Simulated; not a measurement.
# ZnSe (Stilleite, F-43m) under biaxial strain in the (001) plane, part 2 of 3

Aim: how do the optical modes of ZnSe (Stilleite, F-43m) shift and split under this strain?

DFT LDA, scalar-relativistic, plane waves, PAW; PAW set soft_1.

So far. Step 3 (Tight relaxation): The forces vanish by symmetry and the pressure is -0.002 GPa, within the tolerances set. The cell now holds 21.57 Å³/atom.

### 4. Modes at rest

The modes at rest are the reference of the series, and the response to a field gives the dielectric tensor and the Born charges.

input.yaml

```yaml
crystal:
  lattice:
    - [0.0, 2.7836754256, 2.7836754256]
    - [2.7836754256, 0.0, 2.7836754256]
    - [2.7836754256, 2.7836754256, 0.0]
  atoms:
    - { symbol: Zn, position: [0.0, 0.0, 0.0] }
    - { symbol: Se, position: [0.75, 0.75, 0.75] }
kpoints:
  mp_grid: { grid: [12, 12, 12] }
hamiltonian:
  xc: lda
  pseudopotentials: { kind: paw, paw: { folder: soft_1 }, xc_functional: pbe }
scf:
  occupations: { method: fixed }
output:
  eigenvalues: true
phonons:
  method: dfpt
  dielectric: true
  rigid_motions: translations
```

On the command line:

```
$ dft run input.yaml --threads 4 --pin off --max-ram 10240MiB --backend cpu --events-out ev --progress --plain --runs-dir out
```

Numbers of over 12 decimals in the logs are rounded to 6 here.

The log of the run:

```text
[...]
Crystal: 2 atoms, lattice volume = 43.141 Å³
Basis set: ecut = 420 eV, 869 PW (Γ), exchange–correlation on 54×54×54 points (8 copies of the dense FFT grid, shifted against one another)
Bands: 18, of which v1, the nominal top of the filled ones, is band 14 counted from 1 (13 counted from 0)
Symmetry: 24 space group operations
k-points: 280 of 1728 (irreducible under 4 space group operations, time reversal used)
[...]
SCF iter   1: F=—  HF=-8631.206151 eV  |F-HF|=—  |Δ(HF+E_count)|=         —  Δρ=5.96e-2  dr2=9.82e-1  ethr=3.10e-3  ⟨swp⟩=4.3  Hψ=24221  notcnv=0  defer=445
[...]
SCF iter  10: F=-8630.861499 eV  HF=-8630.861499 eV  |F-HF|=3.64e-12  |Δ(HF+E_count)|=  6.18e-11  Δρ=5.99e-8  dr2=5.15e-13  ethr=1.00e-12  ⟨swp⟩=8.0  Hψ=31766  notcnv=0
SCF 1 converged in 10 iterations: F = -8630.861499 eV  dr2 = 5.15e-13
[...]
NSCF: frozen V_eff on 1 k-points
DFPT response loops at Γ: preconditioner auto → none (the input reference at scf.mixing.eps_inf says where Resta's filter doesn't serve); β = 0.50; Broyden in place of MSR1
── the response to a field inside a basis, on 14×14×14 k-points: an SCF that follows is theirs, and a resumed run solves both again ──
Bands: 15, of which v1, the nominal top of the filled ones, is band 14 counted from 1 (13 counted from 0)
k-points: 280
[...]
Eigensolver: Dense (280 Hₖ)
SCF iter   1: F=—  HF=-8630.860051 eV  |F-HF|=—  |Δ(HF+E_count)|=         —  Δρ=1.40e-4  dr2=2.66e-6  ethr=1.00e-1
[...]
SCF iter   4: F=-8630.860049 eV  HF=-8630.860049 eV  |F-HF|=1.92e-8  |Δ(HF+E_count)|=   1.64e-6  Δρ=1.12e-5  dr2=2.84e-8  ethr=9.51e-9
SCF 1 converged in 4 iterations: F = -8630.860049 eV  dr2 = 2.84e-8
[...]
WARN: field response: ε∞ stands inside a basis, on 14×14×14 points; the force constants stand on the 12×12×12 k-mesh, whose period is 12.18 times the interband length at k = (0.0000, 0.0000, 0.0000), direct gap 1.247 eV, under 14: take them and everything formed from them as unconverged, and compare with a denser kpoints.mp_grid
SCF converged after 10 iterations
Free energy (F): -8630.861499 eV
[...]
Internal energy: -8630.861499 eV  (E = F + TS)
E sigma→0 (E₀):  -8630.861499 eV
Fermi energy:    6.957139 eV
[...]
--- Band table (eV; the first three rows and the last of 280) ---
  k-point 0: bands = [... 10 lower, 0.5018, 6.9571, 6.9571, 6.9571, 8.2039, 12.6539, 12.6539, 12.6539]
  k-point 1: bands = [... 10 lower, 0.5009, 6.1518, 6.8776, 6.8776, 8.8493, 12.5880, 12.7854, 12.7854]
  k-point 2: bands = [... 10 lower, 0.4996, 4.9175, 6.6758, 6.6758, 9.4944, 12.7575, 13.0855, 13.0855]
  k-point 279: bands = [... 10 lower, 0.8476, 1.9404, 3.9327, 3.9994, 12.3058, 12.6434, 13.8858, 14.5188]
--- Phonons (Γ-DFPT): 2 representative perturbations + reference, on 280 of 1728 k-points (Σ response iterations 7) ---
  k mesh reduced under 4 symmetry operations, with k and −k counted as one. Each operation leaves every solved perturbation unchanged. A smaller set is not considered because the run solves the response to a homogeneous field
  ASR residual: 4.223e-5 → 0.000e0 eV/Å²; symmetrization residual: 4.508e-6 eV/Å²
  ASR residual per site (eV/Å²): 2.48e-5 4.22e-5
  Γ frequencies (cm⁻¹): 0.00 0.00 0.00 217.80 217.80 217.80
  ε∞ (high-frequency dielectric tensor):
        7.507269     0.000000     0.000000
        0.000000     7.507269     0.000000
        0.000000     0.000000     7.507269
  ε⁰ (static dielectric tensor: ions relaxed, cell fixed):
       10.112545     0.000000     0.000000
        0.000000    10.112545    -0.000000
        0.000000    -0.000000    10.112545
  ε⁰ − ε∞ (ionic part):
        2.605276     0.000000    -0.000000
        0.000000     2.605276    -0.000000
       -0.000000    -0.000000     2.605276
  softest optical mode at Γ: 217.80 cm⁻¹; the repairs (sum rule, projections) moved no ω² at Γ by more than (0.51 cm⁻¹)²
  Born effective charges Z* (e; rows j = field, columns β = displacement):
    site 0:
         1.96861    0.00000   -0.00000
         0.00000    1.96861   -0.00000
         0.00000   -0.00000    1.96861
    site 1:
        -1.96861   -0.00000    0.00000
        -0.00000   -1.96861    0.00000
        -0.00000    0.00000   -1.96861
  Z* charge neutrality: 3.259e-4 e pre-enforcement
  solved inside a basis spanned on kpoints, on 14×14×14 k-points transformed towards the longest dipole: ε∞ is read to err by 2.0e-2, Z* by 1.7e-2 e (field_mesh: kpoints solves on kpoints); Z* is corrected for what the basis lacks
  optical modes at Γ without the LO–TO term, one row a degenerate level:
      ω (cm⁻¹)  modes    IR ((D/Å)²/amu)
        217.80      3             7.4991
  optical modes at Γ + LO–TO along q̂ = [1.0000, 0.0000, 0.0000]:
      ω (cm⁻¹)  modes    IR ((D/Å)²/amu)
        217.80      2             4.9994
        252.78      1             2.4997
  optical modes at Γ + LO–TO along q̂ = [0.0000, 1.0000, 0.0000]:
      ω (cm⁻¹)  modes    IR ((D/Å)²/amu)
        217.80      2             4.9994
        252.78      1             2.4997
  optical modes at Γ + LO–TO along q̂ = [0.0000, 0.0000, 1.0000]:
      ω (cm⁻¹)  modes    IR ((D/Å)²/amu)
        217.80      2             4.9994
        252.78      1             2.4997
```

Run time: 46 s. Hardware: 4 threads of Arm Neoverse V2, shared host; peak memory 1.3 GiB; 2.9 min of CPU time.

This step gave:

| Property | Result |
| --- | --- |
| sum-rule residual before enforcement | 4.22e-5 eV/Å² |
| miss of the charge sum rule | 3.26e-4 e |
| estimated error of the dielectric tensor | 0.02001 |
| estimated error of the Born charges | 0.01683 e |
| point group | -43m |
| highest optical mode at the zone centre (no LO-TO term) | 217.8 cm⁻¹ |
| lowest optical zone-centre mode | 217.8 cm⁻¹ |
| mean high-frequency dielectric constant | 7.507 |
| largest Born charge (third of the trace) | 1.969 e |
| mean static dielectric constant | 10.11 |
| top of the zone-centre spectrum with the field | 252.8 cm⁻¹ |

Without the LO-TO term. Patterns of degenerate modes are one choice out of their space. The modes at Γ (shares of kinetic energy by element, %):

```
mode  frequency (cm⁻¹)  symmetry  Zn %  Se %
   1               0.0  acoustic    45    55
   2               0.0  acoustic    45    55
   3               0.0  acoustic    45    55
   4             217.8        T2    55    45
   5             217.8        T2    55    45
   6             217.8        T2    55    45
```

Displacements in mode 5 (217.8 cm⁻¹), the largest set to 1:
```
Zn1  1.00  0.00  0.00
Se2 -0.83  0.00  0.00
```

Optical modes at the zone centre, without and with the macroscopic field of the longitudinal modes; each column is sorted by frequency, so a row need not hold one and the same mode. Modes with and without the field, by row:

```
rank among optical modes  no field (cm⁻¹)  q along (1, 0, 0) (cm⁻¹)
                       1            217.8                     217.8
                       2            217.8                     217.8
                       3            217.8                     252.8
```

Born charge (rows field, columns displacement) (e), principal values of the symmetric part by kind of site:

```
atom  atoms with these values    low  middle   high   mean
 Zn1                        1   1.97    1.97   1.97   1.97
 Se2                        1  -1.97   -1.97  -1.97  -1.97
```

In full for Zn1:

```
1.97 0.00 0.00
0.00 1.97 0.00
0.00 0.00 1.97
```

High-frequency dielectric tensor:

```
7.51 0.00 0.00
0.00 7.51 0.00
0.00 0.00 7.51
```

Static dielectric tensor (ions relaxed, fixed cell):

```
10.11  0.00  0.00
 0.00 10.11  0.00
 0.00  0.00 10.11
```

Transverse modes. Infrared lines, with heights relative to the strongest:

```
position (cm⁻¹)  label  relative intensity
            218     T2                 100
```

Before it was imposed, the acoustic sum rule was missed by 4.2e-5 eV/Å² and the charge sum rule by 3.3e-4 e. Small misses are needed for a sound result but don't prove that mesh and cutoff are converged. The lowest optical mode is real, 218 cm⁻¹.

The log warns of the k mesh: “the force constants stand on the 12×12×12 k-mesh, whose period is 12.18 times the interband length at k = (0.0000, 0.0000, 0.0000), direct gap 1.247 eV, under 14: take them and everything formed from them as unconverged”. So the frequencies of this run count as unconverged too.

### 5. A member of the series: biaxial strain of +4 % in the (001) plane

The cell takes a biaxial strain of +4 % in the (001) plane. The strained lengths are held, while the rest of the cell and the atoms relax.

input.yaml, the sections that differ from step 4:

```yaml
crystal:
  lattice:
    - [0.0, 2.8950224428, 2.6800216182]
    - [2.8950224428, 0.0, 2.6800216182]
    - [2.8950224428, 2.8950224428, 0.0]
  atoms:
    - { symbol: Zn, position: [0.0, 0.0, 0.0] }
    - { symbol: Se, position: [0.75, 0.75, 0.75] }
  conventional_axes: [[-1, 1, 1], [1, -1, 1], [1, 1, -1]]
scf:
  occupations: { method: gaussian, width: 0.02 }
output:
  forces: true
  stress: true
  eigenvalues: true
relax:
  adjacent_minimum: "off"
  f_tol: 0.001
  max_steps: 60
  cell: { stress_tol: 0.01, fix: [a, b, gamma] }
# kpoints, hamiltonian: as in step 4
# phonons: removed
```

The log of the run:

```text
[...]
Crystal: 2 atoms, lattice volume = 44.923 Å³
Basis set: ecut = 420 eV, 885 PW (Γ)
Bands: 18, of which v1, the nominal top of the filled ones, is band 14 counted from 1 (13 counted from 0)
Symmetry: 8 space group operations
[...]
k-points: 163 of 1728 (time reversal used)
[...]
k-point 162: bands = [... 10 lower, 0.4655, 2.0116, 3.9690, 3.9690, 9.0986, 9.3262, 17.7713, 17.7713]
--- Relaxed structure (3 steps of the walk, 3 accepted, 1 SCFs on fresh bases) ---
[...]
cell:  # Å, volume = 44.3231 Å³
    - [0, 2.8950224428, 2.644215]
    - [2.8950224428, 0, 2.644215]
    - [2.8950224428, 2.8950224428, 0]
  atoms:
    - { symbol: Zn, position: [0, 0, 0] }
    - { symbol: Se, position: [0.750000, 0.750000, 0.750000] }
[key lines of the parts left out:]
SCF converged after 7 iterations
Free energy (F): -8630.827935 eV
Fermi energy:    7.218005 eV
P = ⅓ Tr σ = -2.0019 GPa (-20.019 kbar)
```

Elapsed: 12 s, on 4 threads; peak memory 0.47 GiB.

The steps of the relaxation:

```
step  energy less that of the first step (eV)  largest force component (eV/Å)  pressure (GPa)  volume (Å³)
   1                                   0.0000                          0.0000           -2.77        44.92
   2                                  -0.0017                          0.0000           -2.28        44.54
   3                                  -0.0020                          0.0000           -2.00        44.32
  4*                                  -0.0019                          0.0000           -2.00        44.32
```

Relaxation steps marked * repeat the geometry before them on a plane-wave basis chosen anew for their cell, so energy and pressure can jump there.

Forces are held to the 8 operations that the run works with; a distortion that breaks them can't arise in this run.

```
conventional cell, symmetrised  before  after  change
                         a (Å)   4.094  4.094  +0.0 %
                         b (Å)   4.094  4.094  +0.0 %
                         c (Å)   5.360  5.288  -1.3 %
              volume (Å³/atom)   22.46  22.16  -1.3 %
```

The relaxed structure:

```xyz
2
Lattice="0.0000 2.8950 2.6442 2.8950 0.0000 2.6442 2.8950 2.8950 0.0000" Properties=species:S:1:pos:R:3 pbc="T T T"
Zn    0.0000    0.0000    0.0000
Se    4.3425    4.3425    3.9663
```

This step gave:

- pressure: -2.002 GPa
- gap on the k-mesh: 0.9222 eV
- volume per atom: 22.16 Å³

The forces vanish by symmetry.

### 6. Modes of this member: biaxial strain of +4 % in the (001) plane

The zone-centre modes follow for biaxial strain of +4 % in the (001) plane, with the response to a field.

input.yaml, the sections that differ from step 5:

```yaml
crystal:
  lattice:
    - [0.0, 2.8950224428, 2.6442146041]
    - [2.8950224428, 0.0, 2.6442146041]
    - [2.8950224428, 2.8950224428, 0.0]
  atoms:
    - { symbol: Zn, position: [0.0, 0.0, 0.0] }
    - { symbol: Se, position: [0.75, 0.75, 0.75] }
scf:
  occupations: { method: fixed }
output:
  eigenvalues: true
phonons:
  method: dfpt
  dielectric: true
  rigid_motions: translations
# kpoints, hamiltonian: as in step 5
# relax: removed
```

The log of the run:

```text
[...]
Crystal: 2 atoms, lattice volume = 44.323 Å³
Basis set: ecut = 420 eV, 885 PW (Γ), exchange–correlation on 60×60×60 points (8 copies of the dense FFT grid, shifted against one another)
Bands: 18, of which v1, the nominal top of the filled ones, is band 14 counted from 1 (13 counted from 0)
Symmetry: 8 space group operations
k-points: 868 of 1728 (irreducible under 1 space group operation, time reversal used)
[...]
SCF iter   1: F=—  HF=-8631.179498 eV  |F-HF|=—  |Δ(HF+E_count)|=         —  Δρ=5.94e-2  dr2=1.00e0  ethr=3.10e-3  ⟨swp⟩=4.2  Hψ=74564  notcnv=0  defer=1431
[...]
SCF iter  10: F=-8630.827936 eV  HF=-8630.827936 eV  |F-HF|=1.82e-12  |Δ(HF+E_count)|=  3.09e-11  Δρ=3.36e-8  dr2=4.77e-13  ethr=1.00e-12  ⟨swp⟩=6.0  Hψ=79289  notcnv=0
SCF 1 converged in 10 iterations: F = -8630.827936 eV  dr2 = 4.77e-13
[...]
Bands: 15, of which v1, the nominal top of the filled ones, is band 14 counted from 1 (13 counted from 0)
k-points: 735
[...]
Eigensolver: Dense (735 Hₖ)
SCF iter   1: F=—  HF=-8630.827118 eV  |F-HF|=—  |Δ(HF+E_count)|=         —  Δρ=1.34e-4  dr2=2.42e-6  ethr=1.00e-1
[...]
SCF iter   4: F=-8630.827116 eV  HF=-8630.827116 eV  |F-HF|=1.70e-8  |Δ(HF+E_count)|=   1.64e-6  Δρ=1.09e-5  dr2=2.68e-8  ethr=8.65e-9
SCF 1 converged in 4 iterations: F = -8630.827116 eV  dr2 = 2.68e-8
[...]
SCF converged after 10 iterations
Free energy (F): -8630.827936 eV
[...]
Internal energy: -8630.827936 eV  (E = F + TS)
E sigma→0 (E₀):  -8630.827936 eV
Fermi energy:    6.756906 eV
[...]
--- Band table (eV; the first three rows and the last of 868) ---
  k-point 0: bands = [... 10 lower, 0.2129, 6.4699, 6.4699, 6.7569, 7.6791, 12.3091, 12.3523, 12.3523]
  k-point 1: bands = [... 10 lower, 0.2113, 5.7473, 6.3823, 6.6109, 8.3446, 12.1781, 12.4634, 12.5195]
  k-point 2: bands = [... 10 lower, 0.2080, 4.5597, 6.1600, 6.4455, 9.0063, 12.2033, 12.6824, 12.9270]
  k-point 867: bands = [... 10 lower, 0.3674, 1.1447, 5.4145, 5.9134, 8.8827, 12.5249, 13.3726, 15.0511]
[...]
k mesh reduced under 1 symmetry operation, with k and −k counted as one. Each operation leaves every solved perturbation unchanged. A smaller set is not considered because the run solves the response to a homogeneous field
  ASR residual: 3.131e-5 → 0.000e0 eV/Å²; symmetrization residual: 1.847e-6 eV/Å²
  ASR residual per site (eV/Å²): 3.13e-5 2.16e-5
  Γ frequencies (cm⁻¹): 0.00 0.00 0.00 202.15 207.13 207.13
  ε∞ (high-frequency dielectric tensor):
        7.819708     0.000000     0.000000
        0.000000     7.819708     0.000000
        0.000000     0.000000     7.504620
  ε⁰ (static dielectric tensor: ions relaxed, cell fixed):
       11.092706    -0.000000    -0.000000
       -0.000000    11.092706     0.000000
       -0.000000     0.000000    10.062692
  ε⁰ − ε∞ (ionic part):
        3.272998    -0.000000    -0.000000
       -0.000000     3.272998     0.000000
       -0.000000     0.000000     2.558072
[...]
Born effective charges Z* (e; rows j = field, columns β = displacement):
    site 0:
         2.12700    0.00000   -0.00000
         0.00000    2.12700    0.00000
        -0.00000    0.00000    1.83522
    site 1:
        -2.12700    0.00000    0.00000
         0.00000   -2.12700   -0.00000
         0.00000   -0.00000   -1.83522
  Z* charge neutrality: 3.947e-4 e pre-enforcement
[...]
optical modes at Γ without the LO–TO term, one row a degenerate level:
      ω (cm⁻¹)  modes    IR ((D/Å)²/amu)
        202.15      1             2.1724
        207.13      2             5.8363
  optical modes at Γ + LO–TO along q̂ = [1.0000, 0.0000, 0.0000]:
      ω (cm⁻¹)  modes    IR ((D/Å)²/amu)
        202.15      1             2.1724
        207.13      1             2.9181
        246.70      1             2.9181
  optical modes at Γ + LO–TO along q̂ = [0.0000, 1.0000, 0.0000]:
      ω (cm⁻¹)  modes    IR ((D/Å)²/amu)
        202.15      1             2.1724
        207.13      1             2.9181
        246.70      1             2.9181
  optical modes at Γ + LO–TO along q̂ = [0.0000, 0.0000, 1.0000]:
      ω (cm⁻¹)  modes    IR ((D/Å)²/amu)
        207.13      2             5.8363
        234.09      1             2.1724
```

Run time: 2.9 min. Hardware: 4 threads; peak memory 2.9 GiB.

Numbers from this step:

| Item | Value |
| --- | --- |
| sum-rule residual before enforcement | 3.13e-5 eV/Å² |
| miss of the charge sum rule | 3.95e-4 e |
| estimated error of the dielectric tensor | 0.02098 |
| estimated error of the Born charges | 0.01686 e |
| point group | -42m |
| highest optical mode at the zone centre (no LO-TO term) | 207.1 cm⁻¹ |
| lowest optical zone-centre mode | 202.2 cm⁻¹ |
| mean high-frequency dielectric constant | 7.715 |
| largest Born charge (third of the trace) | 2.030 e |
| mean static dielectric constant | 10.75 |
| top of the zone-centre spectrum with the field | 246.7 cm⁻¹ |

Without the LO-TO term. Patterns of degenerate modes are one choice out of their space. Modes at Γ, with each element's share of the kinetic energy:

```
mode  frequency (cm⁻¹)  symmetry  Zn %  Se %
   1               0.0  acoustic    45    55
   2               0.0  acoustic    45    55
   3               0.0  acoustic    45    55
   4             202.2        B2    55    45
   5             207.1         E    55    45
   6             207.1         E    55    45
```

Transverse modes. Lines of the infrared spectrum (strongest = 100):

```
position (cm⁻¹)  label  relative intensity
            202     B2                  37
            207      E                 100
```

Without the LO-TO term the lowest optical mode is real, 202 cm⁻¹, and the highest lies at 207.1 cm⁻¹.

The log warns of the k mesh: “the force constants stand on the 12×12×12 k-mesh, whose period is 11.44 times the interband length at k = (0.0000, 0.0000, 0.0000), direct gap 0.922 eV, under 14: take them and everything formed from them as unconverged”. So the frequencies of this run count as unconverged too.

(Part 2 of 3 ends here.)

[Logs are printed without paths, hosts, clocks, repeated set-up lines and the standing remarks that a program may print on its own settings, such as how far it seeks lower states.]

[Hosts, paths, dates, database ids (printed as entryN), source tags and the programs' standing remarks are cut or masked in the printed files.]
